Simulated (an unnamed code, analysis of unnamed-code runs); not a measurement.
# TaAlO4 (C2/m), nudged elastic band: V_O hop (2.5 Å) (q = 0), part 3 of 3

How high is the barrier when O changes place in TaAlO4 (C2/m)? The case: V_O hop (2.5 Å), charge 0, in a cell of 48 host atoms with 1 O taken out.

unnamed code; plane-wave PAW DFT, LDA; nudged elastic band between two relaxed defect structures.

So far, barrier forward (eV): step 4 (nudged elastic band, charge 0) 3.24.

### Step 5. Single point at the top of the path, LDA

A single point at the top of the band gives the levels near the gap and the populations there.

This step: plane-wave PAW DFT, LDA; single point of a defect supercell on a structure of the LDA path.

Input file q0.top.probe/input.yaml:

```yaml
crystal:
  lattice:
    - [-1.95138911, 3.74990733, 6.0985647]
    - [10.10038375, 0.0, 6.1005977]
    - [12.05177286, 3.74990733, 0.00203299]
  atoms:
    - { symbol: Ta, position: [0.06739946, 0.1662291, 0.43741515] }
    - { symbol: Ta, position: [0.06741925, 0.1701114, 0.93273003] }
    - { symbol: Ta, position: [0.57635975, 0.69484239, 0.42379026] }
[... 2 atom lines left out ...]
    - { symbol: Ta, position: [0.42442215, 0.3055243, 0.57570985] }
[... 3 atom lines left out ...]
    - { symbol: Al, position: [0.30428572, 0.51233232, 0.69585873] }
[... 4 atom lines left out ...]
    - { symbol: Al, position: [0.69647604, 0.48804779, 0.30366094] }
[... 1 atom line left out ...]
    - { symbol: O, position: [0.28779062, 0.93958436, 0.20800598] }
[... 2 atom lines left out ...]
    - { symbol: O, position: [0.79214109, 0.43523361, 0.71235675] }
    - { symbol: O, position: [0.20863359, 0.56514824, 0.28714044] }
[... 2 atom lines left out ...]
    - { symbol: O, position: [0.71299182, 0.06079009, 0.79150024] }
[... 5 atom lines left out ...]
    - { symbol: O, position: [0.50040353, 0.5001835, 0.49973349] }
[... 2 atom lines left out ...]
    - { symbol: O, position: [0.28833347, 0.1561613, 0.71180005] }
[... 8 atom lines left out ...]
    - { symbol: O, position: [0.56719802, 0.31146435, 0.43293762] }
[... 2 atom lines left out ...]
    - { symbol: O, position: [0.43357437, 0.68890104, 0.56657158] }
[... 1 atom line left out ...]
    - { symbol: O, position: [0.93921067, 0.20273507, 0.55986584] }
basis:
  ecutwfc: 420
  xc_grid: 2
hamiltonian:
  xc: lda
kpoints:
  mp_grid: { grid: [1, 1, 1] }
scf:
  occupations: { method: fixed }
  max_iter: 60
output:
  forces: true
  eigenvalues: true
  eigenstates: { localisation: true }
  populations: true
  write_density: true
  write_potential: true
  volumetric_format: npy
  elf: true
checkpoint:
  write: "../q0.top.probe.run"
  compress: false
  write_wavefunctions: false
  write_every: 100000
```

On the command line:

```
$ dft run input.yaml --threads 4 --pin off --max-ram 7536MiB --backend cpu --events-out ev --progress --plain --runs-dir out
```

Numbers of over 12 decimals in the logs are rounded to 6 here.

Output:

```text
[...]
Warning: the atoms were moved onto the symmetric positions of the space group found under crystal.symmetry.tolerance 1.0e-5 (fractional; [...]
[...]
Crystal: 47 atoms, lattice volume = 551.255 Å³
Basis set: ecut = 420 eV, 10815 PW (Γ), exchange–correlation on 100×160×180 points (8 copies of the dense FFT grid, shifted against one another)
Bands: 204, of which v1, the nominal top of the filled ones, is band 157 counted from 1 (156 counted from 0)
Symmetry: 2 space group operations
[...]
k-points: 1
[...]
SCF iter   1: F=—  HF=-98836.163347 eV  |F-HF|=—  |Δ(HF+E_count)|=         —  Δρ=2.30e-2  dr2=3.76e0  ethr=1.77e-3  ⟨swp⟩=5.0  Hψ=713  notcnv=0  defer=44
[...]
SCF iter  11: F=-98835.196239 eV  HF=-98835.196239 eV  |F-HF|=5.44e-9  |Δ(HF+E_count)|=   6.42e-8  Δρ=3.51e-6  dr2=8.73e-8  ethr=3.18e-11  ⟨swp⟩=16.0  Hψ=1816  notcnv=0
[...]
atom  21  O      0.00266484     0.01301965    -0.00087250
  [... 2 atoms left out ...]
  atom  24  O      0.00266484    -0.01301965    -0.00087250
  [... 5 atoms left out ...]
  atom  30  O      0.00127036     0.00000000     0.00189727
  [... 11 atoms left out ...]
  atom  42  O     -0.00498721    -0.00000000    -0.00512503
  [... 2 atoms left out ...]
  atom  45  O      0.00477627     0.00000000     0.00553890
[...]
max |Σ_I F_I| component: 8.56e-7 eV/Å
--- Band table (eV) ---
[...]
--- Löwdin populations: 47 sites ---
  site symbol       q [e]
     0     Ta     11.3260
     1     Ta     11.2933
     2     Ta     11.5310
[...]
5     Ta     11.5311
[...]
9     Al      1.8444
[...]
16      O      6.6344
[...]
19      O      6.6344
    20      O      6.6344
[...]
23      O      6.6344
  [... 5 atoms left out ...]
    29      O      6.5813
  [... 11 atoms left out ...]
    41      O      6.7652
  [... 2 atoms left out ...]
    44      O      6.7653
  [... 2 atoms left out ...]
  spilling = 0.005808 (of n_electrons = 314.000000)
[key lines of the parts left out:]
SCF converged after 11 iterations
Free energy (F): -98835.196239 eV
Fermi energy:    10.579881 eV
```

Elapsed: 5.1 s, on 4 threads of Arm Neoverse V2, shared host; peak memory 0.69 GiB; 18 s of CPU time.

Read from the output:

* free energy: -98835.1962 eV

States next to the filling edge at the first k-point, on the run's own zero (eigenstates.tsv). The participation number counts the atoms that a state is spread over, of 47; bands count from 0.

| spin | band | energy (eV) | occupation | participation | largest share on | share |
| --- | --- | --- | --- | --- | --- | --- |
| both | 151 | 6.107 | 2.00 | 21.6 | O40 | 0.07 |
| both | 152 | 6.242 | 2.00 | 20.3 | O36 | 0.07 |
| both | 153 | 6.321 | 2.00 | 14.3 | O33 | 0.11 |
| both | 154 | 6.551 | 2.00 | 15.0 | O30 | 0.12 |
| both | 155 | 6.619 | 2.00 | 6.8 | O33 | 0.24 |
| both | 156 | 10.580 | 2.00 | 10.4 | Ta3 | 0.19 |
| both | 157 | 10.665 | 0.00 | 16.5 | Ta3 | 0.12 |
| both | 158 | 10.809 | 0.00 | 16.1 | Ta3 | 0.11 |
| both | 159 | 10.995 | 0.00 | 10.4 | Ta1 | 0.15 |
| both | 160 | 11.032 | 0.00 | 10.6 | Ta2 | 0.16 |
| both | 161 | 11.113 | 0.00 | 11.5 | Ta2 | 0.15 |

Under LDA at the zone centre alone, the highest filled state is spread over 10 of 47 atoms, and the lowest empty one, 0.09 eV above it, is spread over 17 of 47 atoms.

Löwdin populations of the atoms near the centre, and their excess over far atoms of the same element, which can also hold differences between inequivalent host sites (the log counts sites from 0):

| atom | distance from the centre (Å) | electrons | excess |
| --- | --- | --- | --- |
| O30 | 0.01 | 6.581 | -0.068 |
| Ta6 | 1.88 | 11.531 | 0.216 |
| Ta3 | 1.89 | 11.531 | 0.216 |
| O21 | 2.70 | 6.634 | -0.015 |
| O24 | 2.70 | 6.634 | -0.015 |
| O17 | 2.70 | 6.634 | -0.015 |
| O20 | 2.70 | 6.634 | -0.015 |
| O45 | 2.94 | 6.765 | 0.116 |

Valence density in the ac plane at fractional y = 0.500, through the centre, with atoms of Al and O within 0.45 Å of it. It is the smooth field of the valence electrons, not physical close to the nuclei.

Ten steps, logarithmic in the rise over the least value, from '0' (0.0 e/Å³) to '9' (6.0 e/Å³), each cell a mean:
```
000012344345786420000
000123444347997421000
001356653346776321111
112578753223443223321
112467643223211123321
011234333333322233211
112332112333334555311
123432112222235887521
123332212211236887421
011111111223334553210
000001123577543321000
000001235899743210000
000011235898632110000
000123334554321110000
012456643221111122221
113689753222221233332
113577643233321123332
112344333333321233211
112332112333334554211
123332122322235786421
122222345532246886411
001113589863345553210
000013689864444321000
000012466543444210000
```
Columns run along a (7.4 Å), rows up along c (12.6 Å). Atoms in or near the plane, at fractional coordinates: Al at (0.31, 0.19), Al at (0.30, 0.70), Al at (0.70, 0.30), Al at (0.69, 0.81), O at (0.79, 0.21), O at (0.79, 0.71), O at (0.21, 0.29), O at (0.21, 0.79), O at (0.41, 0.10), O at (0.50, 0.50), O at (0.59, 0.90).

ELF in the ac plane at fractional y = 0.500, through the centre, with atoms of Al and O within 0.45 Å of it. It is the smooth field of the valence electrons, not physical close to the nuclei.

Values, 13 rows by 16 columns, each cell a mean:
```
0.01 0.02 0.07 0.13 0.13 0.17 0.17 0.15 0.61 0.72 0.75 0.73 0.34 0.04 0.02 0.01
0.04 0.12 0.54 0.74 0.70 0.49 0.15 0.12 0.46 0.65 0.70 0.46 0.14 0.17 0.22 0.16
0.05 0.12 0.47 0.69 0.72 0.46 0.13 0.12 0.13 0.11 0.03 0.02 0.11 0.29 0.29 0.19
0.08 0.20 0.26 0.21 0.08 0.03 0.08 0.18 0.18 0.14 0.17 0.52 0.60 0.47 0.22 0.04
0.19 0.41 0.44 0.30 0.12 0.13 0.18 0.16 0.11 0.08 0.37 0.74 0.77 0.77 0.41 0.06
0.04 0.08 0.08 0.12 0.24 0.25 0.30 0.50 0.56 0.39 0.16 0.17 0.26 0.22 0.08 0.02
0.01 0.02 0.06 0.14 0.20 0.25 0.61 0.72 0.61 0.73 0.39 0.26 0.21 0.09 0.03 0.01
0.03 0.05 0.26 0.41 0.35 0.19 0.18 0.37 0.41 0.27 0.22 0.24 0.15 0.12 0.14 0.10
0.06 0.21 0.70 0.79 0.78 0.61 0.15 0.11 0.18 0.20 0.11 0.07 0.19 0.44 0.46 0.32
0.04 0.09 0.26 0.42 0.44 0.20 0.11 0.17 0.16 0.13 0.05 0.14 0.22 0.23 0.16 0.09
0.14 0.31 0.36 0.23 0.03 0.07 0.14 0.15 0.11 0.10 0.35 0.73 0.77 0.70 0.33 0.05
0.08 0.15 0.13 0.11 0.40 0.76 0.73 0.68 0.33 0.10 0.26 0.51 0.64 0.56 0.22 0.03
0.01 0.01 0.02 0.16 0.54 0.73 0.68 0.63 0.26 0.20 0.26 0.19 0.11 0.06 0.02 0.01
```
Columns run along a (7.4 Å), rows up along c (12.6 Å). Atoms in or near the plane, at fractional coordinates: Al at (0.31, 0.19), Al at (0.30, 0.70), Al at (0.70, 0.30), Al at (0.69, 0.81), O at (0.79, 0.21), O at (0.79, 0.71), O at (0.21, 0.29), O at (0.21, 0.79), O at (0.41, 0.10), O at (0.50, 0.50), O at (0.59, 0.90).

Electrostatic potential energy in the ac plane at fractional y = 0.500, through the centre, with atoms of Al and O within 0.45 Å of it. With pseudopotentials it is smooth inside the atoms' cores, unlike the true potential.

Values in eV, 13 rows by 16 columns, each cell a mean:
```
 14  13  12  10   5  -2  -2   4   1 -18 -19   5  12  13  14  14
 14  13  11  -4 -13  -1   4   8   6  -7 -10  -1   4  10  13  14
 13  13  10  -3  -8   1   6   9   7  -5  -3   0  -7   5  12  13
 13  12   9  -3  -4  -1  -7   4   9   5   0  -3  -4   7  12  13
 14  13  10   3  -3  -3   1   9  11  10   7 -10 -20  -1  12  14
 14  14  14  13  12  12  12   6   0   4   3   4   7  11  13  14
 14  14  13  12  10   9   3 -22 -25  -6  10  11  12  13  14  14
 14  13  12   7   3   3   5   6   8  11  11  10  11  13  14  14
 14  13   8 -18 -20   3   9  11  10   2  -5  -4  -4   6  12  13
 13  13  11   3  -3  -3  -1   7   8  -1  -5  -3  -4   6  12  13
 13  13   9  -3  -4  -1  -6   4  10   9   6  -7 -14   3  12  13
 14  14  12   9   5  -8 -15  -5   8   4   0  -5  -4   9  13  14
 14  14  13  13  11  -6 -14  -3   6   2  -1   4   9  12  13  14
```
Columns run along a (7.4 Å; values clipped at the 3rd and 97th percentile), rows up along c (12.6 Å). Atoms in or near the plane, at fractional coordinates: Al at (0.31, 0.19), Al at (0.30, 0.70), Al at (0.70, 0.30), Al at (0.69, 0.81), O at (0.79, 0.21), O at (0.79, 0.71), O at (0.21, 0.29), O at (0.21, 0.79), O at (0.41, 0.10), O at (0.50, 0.50), O at (0.59, 0.90).

The distance between the highest filled and the lowest empty level goes from 1.64 eV at the start to 0.09 eV at the top.

### Step 6. What came out

```json
{
 "barrier forward": "3.24 eV",
 "barrier backward": "3.24 eV",
 "end less start": "0.00 eV",
 "hop length": "2.44 Å",
 "band iterations, as the log counts them": "8"
}
```

In words: The top of the band lies 3.24 eV above the start and 3.24 eV above the end, which are alike in energy and neighbours. At the top filled and empty levels lie only 0.09 eV apart, so levels nearly cross there, and the barrier leans on occupations and spin. With an assumed prefactor of 1e13 per second it gives one hop a second along this one path at about 1260 K; whether such hops link up through the crystal wasn't checked. The order of the top as a saddle was not checked for all atoms, so a bent path could be lower. What this leaves open: sampling at the zone centre alone can move energies of charged and open-shell states by tenths of an eV or more in cells of this size; periodic copies of the defect are only 7.4 Å apart; spin–orbit coupling, which can matter with heavy atoms, is left out.

[Logs are printed without paths, hosts, clocks, repeated set-up lines and the standing remarks that a program may print on its own settings, such as how far it seeks lower states.]

[Hosts, paths, dates, database ids (printed as entryN), source tags and the programs' standing remarks are cut or masked in the printed files.]
